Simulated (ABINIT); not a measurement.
# Beyond one shot: NaHO (P2_1/m), part 2 of 3

How far does self-consistency move the gap of NaHO (P2_1/m)?

ABINIT 10.8.3; LDA and many-body steps on it, plane waves. Known limits of the many-body steps: not at the basis limit; coarse k mesh.

So far. Step 5 (evGW0, cycle 1): Against G0W0 in ABINIT (4×4×2 mesh, 90 bands, screening to 130.6 eV, Godby-Needs plasmon pole), the gap moves by +0.587 eV. This first cycle still uses the starting levels; it takes the full correction, at all points of the mesh, and its linearised value is 5.819 eV. Step 6 (evGW0, cycle 2): Against the cycle before, the gap moves by −0.132 eV.

## Step 7: evGW0, cycle 3

Level of this step: evGW0 on LDA, plane waves, norm-conserving pseudopotentials (ABINIT).

File run.abi:

```
acell 3*1.0 Angstrom
rprim 
  3.377892849400 0.000000000000 0.000000000000
  0.000000000000 3.372063600000 0.000000000000
  -1.555168605400 0.000000000000 5.386956247000
ntypat 3
znucl 11 1 8
natom 6
typat 1 1 2 2 3 3
xred 
  0.667027160000 0.250000000000 0.818371550000
  0.332972840000 0.750000000000 0.181628450000
  0.959471820000 0.250000000000 0.419055050000
  0.040528180000 0.750000000000 0.580944950000
  0.146226840000 0.750000000000 0.759474810000
  0.853773160000 0.250000000000 0.240525190000
pp_dirpath "pseudos"
pseudos "Na.upf, H.upf, O.upf"
ecut 38
ngkpt 4 4 2
nshiftk 1
shiftk 0 0 0
kptopt 1
chksymbreak 0
istwfk *1
occopt 1
irdwfk 1
optdriver 4
nband 90
gwcalctyp 10
ecutsigx 38
symsigma 1
nkptgw 18
kptgw 
  0.0000000000 0.0000000000 0.0000000000
  0.2500000000 0.0000000000 0.0000000000
  0.5000000000 0.0000000000 0.0000000000
  0.0000000000 0.2500000000 0.0000000000
  0.2500000000 0.2500000000 0.0000000000
  0.5000000000 0.2500000000 0.0000000000
  0.0000000000 0.5000000000 0.0000000000
  0.2500000000 0.5000000000 0.0000000000
  0.5000000000 0.5000000000 0.0000000000
  0.0000000000 0.0000000000 0.5000000000
  0.2500000000 0.0000000000 0.5000000000
  0.5000000000 0.0000000000 0.5000000000
  0.0000000000 0.2500000000 0.5000000000
  0.2500000000 0.2500000000 0.5000000000
  0.5000000000 0.2500000000 0.5000000000
  0.0000000000 0.5000000000 0.5000000000
  0.2500000000 0.5000000000 0.5000000000
  0.5000000000 0.5000000000 0.5000000000
bdgw 
  11 20
  11 20
  11 20
  11 20
  11 20
  11 20
  11 20
  11 20
  11 20
  11 20
  11 20
  11 20
  11 20
  11 20
  11 20
  11 20
  11 20
  11 20
ecuteps 4.8
irdscr 1
ppmodel 1
irdqps 1
indata_prefix "in"
outdata_prefix "out"
tmpdata_prefix "tmp"
```

Command:

```
$ OMP_NUM_THREADS=1 mpirun -n 8 abinit run.abi > log
```

Output:

```text
.Version 10.8.3 of ABINIT. v10.8.2 released Aug 2026.

 Symmetries : space group P2_1/m (# 11); Bravais mP (primitive monocl.)
[... echo of the input left out ...]
== DATASET  1 ==================================================================
-   mpi_nproc: 8, omp_nthreads: 1 (-1 if OMP is not activated)

--- !DatasetInfo
iteration_state: {dtset: 1, }
dimensions: {natom: 6, nkpt: 18, mband: 90, nsppol: 1, nspinor: 1, nspden: 1, mpw: 4656, }
cutoff_energies: {ecut:  38.0, pawecutdg:  -1.0, }
[...]
.  kptgw no:  3; Maximum DeltaE = (   0.020  -0.002) for band index: 10
[...]
.  kptgw no: 17; Maximum DeltaE = (   0.021  -0.000) for band index:  9
.  kptgw no: 18; Maximum DeltaE = (   0.011   0.000) for band index:  9

== END DATASET(S) ==============================================================
================================================================================

 -outvars: echo values of variables after computation  --------
           etotal      0.0000000000E+00
            nband          90
             nkpt          18
          spgroup          11
 [... the other variables as echoed above ...]

 Calculation completed.
```

Elapsed: 3.6 min, on 8 MPI ranks of Arm Neoverse N1, shared host; peak memory 3.2 GiB; 29 min of CPU time.

Numbers from this step:

```yaml
quasiparticle_gap_on_the_mesh: 6.272 eV
gap_of_the_density_functional_on_the_mesh: 2.933 eV
k_of_the_valence_top: 0, 0, 0
k_of_the_conduction_bottom: 0, 0, 0
least_direct_quasiparticle_gap_on_the_computed_points: 6.272 eV
```

Against the cycle before, the gap moves by −0.002 eV.

## Step 8: Screening, 4×4×2 mesh, 90 bands, screening to 130.6 eV

This step: RPA screening on LDA, plane waves, norm-conserving pseudopotentials.

File run.abi:

```
acell 3*1.0 Angstrom
rprim 
  3.377892849400 0.000000000000 0.000000000000
  0.000000000000 3.372063600000 0.000000000000
  -1.555168605400 0.000000000000 5.386956247000
ntypat 3
znucl 11 1 8
natom 6
typat 1 1 2 2 3 3
xred 
  0.667027160000 0.250000000000 0.818371550000
  0.332972840000 0.750000000000 0.181628450000
  0.959471820000 0.250000000000 0.419055050000
  0.040528180000 0.750000000000 0.580944950000
  0.146226840000 0.750000000000 0.759474810000
  0.853773160000 0.250000000000 0.240525190000
pp_dirpath "pseudos"
pseudos "Na.upf, H.upf, O.upf"
ecut 38
ngkpt 4 4 2
nshiftk 1
shiftk 0 0 0
kptopt 1
chksymbreak 0
istwfk *1
occopt 1
irdwfk 1
optdriver 3
nband 90
ecuteps 4.8
inclvkb 2
awtr 1
symchi 1
gwcalctyp 10
mbpt_sciss 3.693 eV
nqptdm 1
qptdm 
  0 0 0
indata_prefix "in"
outdata_prefix "out"
tmpdata_prefix "tmp"
```

Output:

```text
.Version 10.8.3 of ABINIT. v10.8.2 released Aug 2026.

 Symmetries : space group P2_1/m (# 11); Bravais mP (primitive monocl.)
[... echo of the input left out ...]
== DATASET  1 ==================================================================
-   mpi_nproc: 8, omp_nthreads: 1 (-1 if OMP is not activated)

--- !DatasetInfo
iteration_state: {dtset: 1, }
dimensions: {natom: 6, nkpt: 18, mband: 90, nsppol: 1, nspinor: 1, nspden: 1, mpw: 4656, }
cutoff_energies: {ecut:  38.0, pawecutdg:  -1.0, }
electrons: {nelect:   3.20000000E+01, charge:   0.00000000E+00, occopt:   1.00000000E+00, tsmear:   1.00000000E-02, }

 SCREENING: Calculation of the susceptibility and dielectric matrices

 Based on a program developped by R.W. Godby, V. Olevano, G. Onida, and L. Reining.
 Incorporated in ABINIT by V. Olevano, G.-M. Rignanese, and M. Torrent.
.Using double precision arithmetic ; gwpc =  8

[... cell and pseudopotentials left out ...]
--------------------------------------------------------------------------------

 ==== K-mesh for the wavefunctions ====
 Number of points in the irreducible wedge :    18
[... list of points left out ...]
 Together with  4 symmetry operations and time-reversal symmetry
 yields    32 points in the full Brillouin Zone.

 ==== Q-mesh for the screening function ====
 Number of points in the irreducible wedge :    18
[... list of points left out ...]
 Together with  4 symmetry operations and time-reversal symmetry
 yields    32 points in the full Brillouin Zone.

 setmesh: FFT mesh size selected  =    24x   24x   40
          total number of points  =        23040

 vcoul_init : cutoff-mode = AUXILIARY_FUNCTION
 q-points for optical limit:   1
     1)      0.000010    0.000020    0.000030

 Dielectric matrix will be calculated only for some
 selected q points provided by the user through the input variables
 nqptdm and qptdm

- screening: taking advantage of time-reversal symmetry
- Maximum band index for partially occupied states nbvw = 16
- Remaining bands to be divided among processors   nbcw = 74
- Number of bands treated by each node ~9

 rdqps: reading QP wavefunctions of the previous step
        looking for file in_QPS
 file not found, 1st iteration initialized with KS eigenelements

 screening : performing a first self-consistency
 update of the energies in W by a scissor operator
 applying a scissor operator of [eV] :   3.693

 Number of electrons calculated from density =   32.0000; Expected =   32.0000
 average of density, n =  0.077280
 r_s =    1.4564
 omega_plasma =   26.8157 [eV]

 calculating chi0 at frequencies [eV] :
  1    0.000000E+00    0.000000E+00
  2    0.000000E+00    2.681574E+01

--------------------------------------------------------------------------------
  q-point number  1        q = ( 0.000000, 0.000000, 0.000000) [r.l.u.]
--------------------------------------------------------------------------------
[... chi0 elements left out ...]
 For q-point:  0.000010 0.000020 0.000030
  dielectric constant =   2.0210
  dielectric constant without local fields =   2.1749

  Average fulfillment of the sum rule on Im[epsilon] for q-point    1 :     52.81  [%]
[... wings left out ...]
== END DATASET(S) ==============================================================
================================================================================

 -outvars: echo values of variables after computation  --------
           etotal      0.0000000000E+00
            nband          90
             nkpt          18
          spgroup          11
 [... the other variables as echoed above ...]

 Calculation completed.
```

Wall time 23 s (8 MPI ranks); peak memory 2.3 GiB.

Numbers from this step:

- ε∞ with local fields, on this mesh, along the program's q direction: 2.021
- the same without local fields: 2.175
- plasma frequency: 26.82 eV
- plane waves in the screening matrix: 201

This screening uses the functional's bands under a rigid shift, the mean opening of the cycle before.

## Step 9: Screening, 4×4×2 mesh, 90 bands, screening to 130.6 eV

This step: RPA screening on LDA from quasiparticle energies, plane waves, norm-conserving pseudopotentials.

Edit run.abi of step 8 so:

```diff
@@ -33,7 +33,23 @@
 symchi 1
+irdqps 1
 gwcalctyp 10
-mbpt_sciss 3.693 eV
-nqptdm 1
+nqptdm 17
 qptdm 
-  0 0 0
+  0.2500000000 0.0000000000 0.0000000000
+  0.5000000000 0.0000000000 0.0000000000
+  0.0000000000 0.2500000000 0.0000000000
+  0.2500000000 0.2500000000 0.0000000000
+  0.5000000000 0.2500000000 0.0000000000
+  0.0000000000 0.5000000000 0.0000000000
+  0.2500000000 0.5000000000 0.0000000000
+  0.5000000000 0.5000000000 0.0000000000
+  0.0000000000 0.0000000000 0.5000000000
+  0.2500000000 0.0000000000 0.5000000000
+  0.5000000000 0.0000000000 0.5000000000
+  0.0000000000 0.2500000000 0.5000000000
+  0.2500000000 0.2500000000 0.5000000000
+  0.5000000000 0.2500000000 0.5000000000
+  0.0000000000 0.5000000000 0.5000000000
+  0.2500000000 0.5000000000 0.5000000000
+  0.5000000000 0.5000000000 0.5000000000
 indata_prefix "in"
```

File mrgscr.stdin:

```
2
merged
q0_SCR
out_SCR
1
```

Command:

```
$ OMP_NUM_THREADS=1 mpirun -n 8 abinit run.abi > log; mrgscr < mrgscr.stdin
```

Output:

```text
.Version 10.8.3 of ABINIT. v10.8.2 released Aug 2026.

 Symmetries : space group P2_1/m (# 11); Bravais mP (primitive monocl.)
[... echo of the input left out ...]
== DATASET  1 ==================================================================
-   mpi_nproc: 8, omp_nthreads: 1 (-1 if OMP is not activated)

--- !DatasetInfo
iteration_state: {dtset: 1, }
dimensions: {natom: 6, nkpt: 18, mband: 90, nsppol: 1, nspinor: 1, nspden: 1, mpw: 4656, }
cutoff_energies: {ecut:  38.0, pawecutdg:  -1.0, }
[...]
q-point number  1        q = ( 0.250000, 0.000000, 0.000000) [r.l.u.]
--------------------------------------------------------------------------------
[... chi0 elements left out ...]
  Average fulfillment of the sum rule on Im[epsilon] for q-point    2 :     59.74  [%]

--------------------------------------------------------------------------------
  q-point number  2        q = ( 0.500000, 0.000000, 0.000000) [r.l.u.]
--------------------------------------------------------------------------------
[... chi0 elements left out ...]
  Average fulfillment of the sum rule on Im[epsilon] for q-point    3 :     54.33  [%]

 [... 15 further q-points ...]
```

It took 88 s on 8 MPI ranks; peak memory 2 GiB.

This step gave:

| Property | Result |
| --- | --- |
| plasma frequency | 26.82 eV |
| plane waves in the screening matrix | 201 |

This screening reads the quasiparticle levels of the cycle before.

## Step 10: evGW, cycle 1

This step: evGW on LDA, plane waves, norm-conserving pseudopotentials.

Edit run.abi of step 9 so:

```diff
@@ -27,12 +27,10 @@
 irdwfk 1
-optdriver 3
+optdriver 4
 nband 90
-ecuteps 4.8
-inclvkb 2
-awtr 1
-symchi 1
-irdqps 1
 gwcalctyp 10
-nqptdm 17
-qptdm 
+ecutsigx 38
+symsigma 1
+nkptgw 18
+kptgw 
+  0.0000000000 0.0000000000 0.0000000000
   0.2500000000 0.0000000000 0.0000000000
@@ -54,2 +52,25 @@
   0.5000000000 0.5000000000 0.5000000000
+bdgw 
+  11 20
+  11 20
+  11 20
+  11 20
+  11 20
+  11 20
+  11 20
+  11 20
+  11 20
+  11 20
+  11 20
+  11 20
+  11 20
+  11 20
+  11 20
+  11 20
+  11 20
+  11 20
+ecuteps 4.8
+irdscr 1
+ppmodel 1
+irdqps 1
 indata_prefix "in"
```

Command:

```
$ OMP_NUM_THREADS=1 mpirun -n 8 abinit run.abi > log
```

Output:

```text
.Version 10.8.3 of ABINIT. v10.8.2 released Aug 2026.

 Symmetries : space group P2_1/m (# 11); Bravais mP (primitive monocl.)
[... echo of the input left out ...]
== DATASET  1 ==================================================================
-   mpi_nproc: 8, omp_nthreads: 1 (-1 if OMP is not activated)

--- !DatasetInfo
iteration_state: {dtset: 1, }
dimensions: {natom: 6, nkpt: 18, mband: 90, nsppol: 1, nspinor: 1, nspden: 1, mpw: 4656, }
cutoff_energies: {ecut:  38.0, pawecutdg:  -1.0, }
[...]
.  kptgw no:  3; Maximum DeltaE = (  -0.450   0.001) for band index:  1
[...]
.  kptgw no: 17; Maximum DeltaE = (  -0.438   0.005) for band index:  1
.  kptgw no: 18; Maximum DeltaE = (  -0.432   0.000) for band index:  1

== END DATASET(S) ==============================================================
================================================================================

 -outvars: echo values of variables after computation  --------
           etotal      0.0000000000E+00
            nband          90
             nkpt          18
          spgroup          11
 [... the other variables as echoed above ...]

 Calculation completed.
```

Run time: 3.7 min. Hardware: 8 MPI ranks; peak memory 3.2 GiB.

Numbers from this step:

| Property | Result |
| --- | --- |
| quasiparticle gap on the mesh | 7.038 eV |
| gap of the density functional on the mesh | 2.933 eV |
| k of the valence top | 0, 0, 0 |
| k of the conduction bottom | 0, 0, 0 |
| least direct quasiparticle gap on the computed points | 7.038 eV |

Against G0W0 in ABINIT (4×4×2 mesh, 90 bands, screening to 130.6 eV, Godby-Needs plasmon pole), the gap moves by +1.219 eV.

## Step 11: Screening, 4×4×2 mesh, 90 bands, screening to 130.6 eV

This step: RPA screening on LDA, plane waves, norm-conserving pseudopotentials.

File run.abi:

```
acell 3*1.0 Angstrom
rprim 
  3.377892849400 0.000000000000 0.000000000000
  0.000000000000 3.372063600000 0.000000000000
  -1.555168605400 0.000000000000 5.386956247000
ntypat 3
znucl 11 1 8
natom 6
typat 1 1 2 2 3 3
xred 
  0.667027160000 0.250000000000 0.818371550000
  0.332972840000 0.750000000000 0.181628450000
  0.959471820000 0.250000000000 0.419055050000
  0.040528180000 0.750000000000 0.580944950000
  0.146226840000 0.750000000000 0.759474810000
  0.853773160000 0.250000000000 0.240525190000
pp_dirpath "pseudos"
pseudos "Na.upf, H.upf, O.upf"
ecut 38
ngkpt 4 4 2
nshiftk 1
shiftk 0 0 0
kptopt 1
chksymbreak 0
istwfk *1
occopt 1
irdwfk 1
optdriver 3
nband 90
ecuteps 4.8
inclvkb 2
awtr 1
symchi 1
gwcalctyp 10
mbpt_sciss 4.517 eV
nqptdm 1
qptdm 
  0 0 0
indata_prefix "in"
outdata_prefix "out"
tmpdata_prefix "tmp"
```

Output:

```text
.Version 10.8.3 of ABINIT. v10.8.2 released Aug 2026.

 Symmetries : space group P2_1/m (# 11); Bravais mP (primitive monocl.)
[... echo of the input left out ...]
== DATASET  1 ==================================================================
-   mpi_nproc: 8, omp_nthreads: 1 (-1 if OMP is not activated)

--- !DatasetInfo
iteration_state: {dtset: 1, }
dimensions: {natom: 6, nkpt: 18, mband: 90, nsppol: 1, nspinor: 1, nspden: 1, mpw: 4656, }
cutoff_energies: {ecut:  38.0, pawecutdg:  -1.0, }
[...]
[... chi0 elements left out ...]
 For q-point:  0.000010 0.000020 0.000030
  dielectric constant =   1.9685
  dielectric constant without local fields =   2.1106

  Average fulfillment of the sum rule on Im[epsilon] for q-point    1 :     53.99  [%]
[... wings left out ...]
== END DATASET(S) ==============================================================
================================================================================

 -outvars: echo values of variables after computation  --------
           etotal      0.0000000000E+00
            nband          90
             nkpt          18
          spgroup          11
 [... the other variables as echoed above ...]

 Calculation completed.
```

Wall time 18 s (8 MPI ranks); peak memory 2.2 GiB.

Numbers from this step:

| Quantity | Value |
| --- | --- |
| ε∞ with local fields, on this mesh, along the program's q direction | 1.968 |
| the same without local fields | 2.111 |
| plasma frequency | 26.82 eV |
| plane waves in the screening matrix | 201 |

This screening uses the functional's bands under a rigid shift, the mean opening of the cycle before.

## Step 12: Screening, 4×4×2 mesh, 90 bands, screening to 130.6 eV

This step: RPA screening on LDA from quasiparticle energies, plane waves, norm-conserving pseudopotentials.

Edit run.abi of step 11 so:

```diff
@@ -33,7 +33,23 @@
 symchi 1
+irdqps 1
 gwcalctyp 10
-mbpt_sciss 4.517 eV
-nqptdm 1
+nqptdm 17
 qptdm 
-  0 0 0
+  0.2500000000 0.0000000000 0.0000000000
+  0.5000000000 0.0000000000 0.0000000000
+  0.0000000000 0.2500000000 0.0000000000
+  0.2500000000 0.2500000000 0.0000000000
+  0.5000000000 0.2500000000 0.0000000000
+  0.0000000000 0.5000000000 0.0000000000
+  0.2500000000 0.5000000000 0.0000000000
+  0.5000000000 0.5000000000 0.0000000000
+  0.0000000000 0.0000000000 0.5000000000
+  0.2500000000 0.0000000000 0.5000000000
+  0.5000000000 0.0000000000 0.5000000000
+  0.0000000000 0.2500000000 0.5000000000
+  0.2500000000 0.2500000000 0.5000000000
+  0.5000000000 0.2500000000 0.5000000000
+  0.0000000000 0.5000000000 0.5000000000
+  0.2500000000 0.5000000000 0.5000000000
+  0.5000000000 0.5000000000 0.5000000000
 indata_prefix "in"
```

mrgscr.stdin is that of step 9.

Command:

```
$ OMP_NUM_THREADS=1 mpirun -n 8 abinit run.abi > log; mrgscr < mrgscr.stdin
```

Output:

```text
.Version 10.8.3 of ABINIT. v10.8.2 released Aug 2026.

 Symmetries : space group P2_1/m (# 11); Bravais mP (primitive monocl.)
[... echo of the input left out ...]
== DATASET  1 ==================================================================
-   mpi_nproc: 8, omp_nthreads: 1 (-1 if OMP is not activated)

--- !DatasetInfo
iteration_state: {dtset: 1, }
dimensions: {natom: 6, nkpt: 18, mband: 90, nsppol: 1, nspinor: 1, nspden: 1, mpw: 4656, }
cutoff_energies: {ecut:  38.0, pawecutdg:  -1.0, }
[...]
q-point number  1        q = ( 0.250000, 0.000000, 0.000000) [r.l.u.]
--------------------------------------------------------------------------------
[... chi0 elements left out ...]
  Average fulfillment of the sum rule on Im[epsilon] for q-point    2 :     60.69  [%]

--------------------------------------------------------------------------------
  q-point number  2        q = ( 0.500000, 0.000000, 0.000000) [r.l.u.]
--------------------------------------------------------------------------------
[... chi0 elements left out ...]
  Average fulfillment of the sum rule on Im[epsilon] for q-point    3 :     55.04  [%]

 [... 15 further q-points ...]
```

Elapsed: 79 s, on 8 MPI ranks; peak memory 2 GiB.

Numbers from this step:

- plasma frequency: 26.82 eV
- plane waves in the screening matrix: 201

This screening reads the quasiparticle levels of the cycle before.

## Step 13: evGW, cycle 2

This step: evGW on LDA, plane waves, norm-conserving pseudopotentials.

Edit run.abi of step 12 so:

```diff
@@ -27,12 +27,10 @@
 irdwfk 1
-optdriver 3
+optdriver 4
 nband 90
-ecuteps 4.8
-inclvkb 2
-awtr 1
-symchi 1
-irdqps 1
 gwcalctyp 10
-nqptdm 17
-qptdm 
+ecutsigx 38
+symsigma 1
+nkptgw 18
+kptgw 
+  0.0000000000 0.0000000000 0.0000000000
   0.2500000000 0.0000000000 0.0000000000
@@ -54,2 +52,25 @@
   0.5000000000 0.5000000000 0.5000000000
+bdgw 
+  11 20
+  11 20
+  11 20
+  11 20
+  11 20
+  11 20
+  11 20
+  11 20
+  11 20
+  11 20
+  11 20
+  11 20
+  11 20
+  11 20
+  11 20
+  11 20
+  11 20
+  11 20
+ecuteps 4.8
+irdscr 1
+ppmodel 1
+irdqps 1
 indata_prefix "in"
```

Command:

```
$ OMP_NUM_THREADS=1 mpirun -n 8 abinit run.abi > log
```

Output:

```text
.Version 10.8.3 of ABINIT. v10.8.2 released Aug 2026.

 Symmetries : space group P2_1/m (# 11); Bravais mP (primitive monocl.)
[... echo of the input left out ...]
== DATASET  1 ==================================================================
-   mpi_nproc: 8, omp_nthreads: 1 (-1 if OMP is not activated)

--- !DatasetInfo
iteration_state: {dtset: 1, }
dimensions: {natom: 6, nkpt: 18, mband: 90, nsppol: 1, nspinor: 1, nspden: 1, mpw: 4656, }
cutoff_energies: {ecut:  38.0, pawecutdg:  -1.0, }
[...]
.  kptgw no:  3; Maximum DeltaE = (  -0.058  -0.000) for band index:  2
[...]
.  kptgw no: 17; Maximum DeltaE = (  -0.058   0.001) for band index:  1
.  kptgw no: 18; Maximum DeltaE = (  -0.060   0.001) for band index:  1

== END DATASET(S) ==============================================================
================================================================================

 -outvars: echo values of variables after computation  --------
           etotal      0.0000000000E+00
            nband          90
             nkpt          18
          spgroup          11
 [... the other variables as echoed above ...]

 Calculation completed.
```

The job ended after 3.6 min (8 MPI ranks; peak memory 3.2 GiB).

Numbers from this step:

```yaml
quasiparticle_gap_on_the_mesh: 7.143 eV
gap_of_the_density_functional_on_the_mesh: 2.933 eV
k_of_the_valence_top: 0, 0, 0
k_of_the_conduction_bottom: 0, 0, 0
least_direct_quasiparticle_gap_on_the_computed_points: 7.143 eV
```

Against the cycle before, the gap moves by +0.105 eV.

[end of part 2 of 3]

[Paths, hosts, dates, memory and timing lines, banners, echoed tables and standing remarks are left out of the program output.]

[Logs are printed without paths, hosts, clocks, repeated set-up lines and the standing remarks that a program may print on its own settings, such as how far it seeks lower states.]

[Runs of the session that timed out or met a known fault of the program may be left out.]

[Hosts, paths, dates, database ids (printed as entryN), source tags and the programs' standing remarks are cut or masked in the printed files.]

[G0W0 gaps are taken among the corrected bands and points alone; a level outside them can change the order at an edge.]

[Where the unnamed code stands beside ABINIT at settings called matched, ABINIT's density can come from a denser mesh and the files from another edition; pairs whose starting gaps differed by over 0.03 eV were left out, so agreement reads better than it is.]
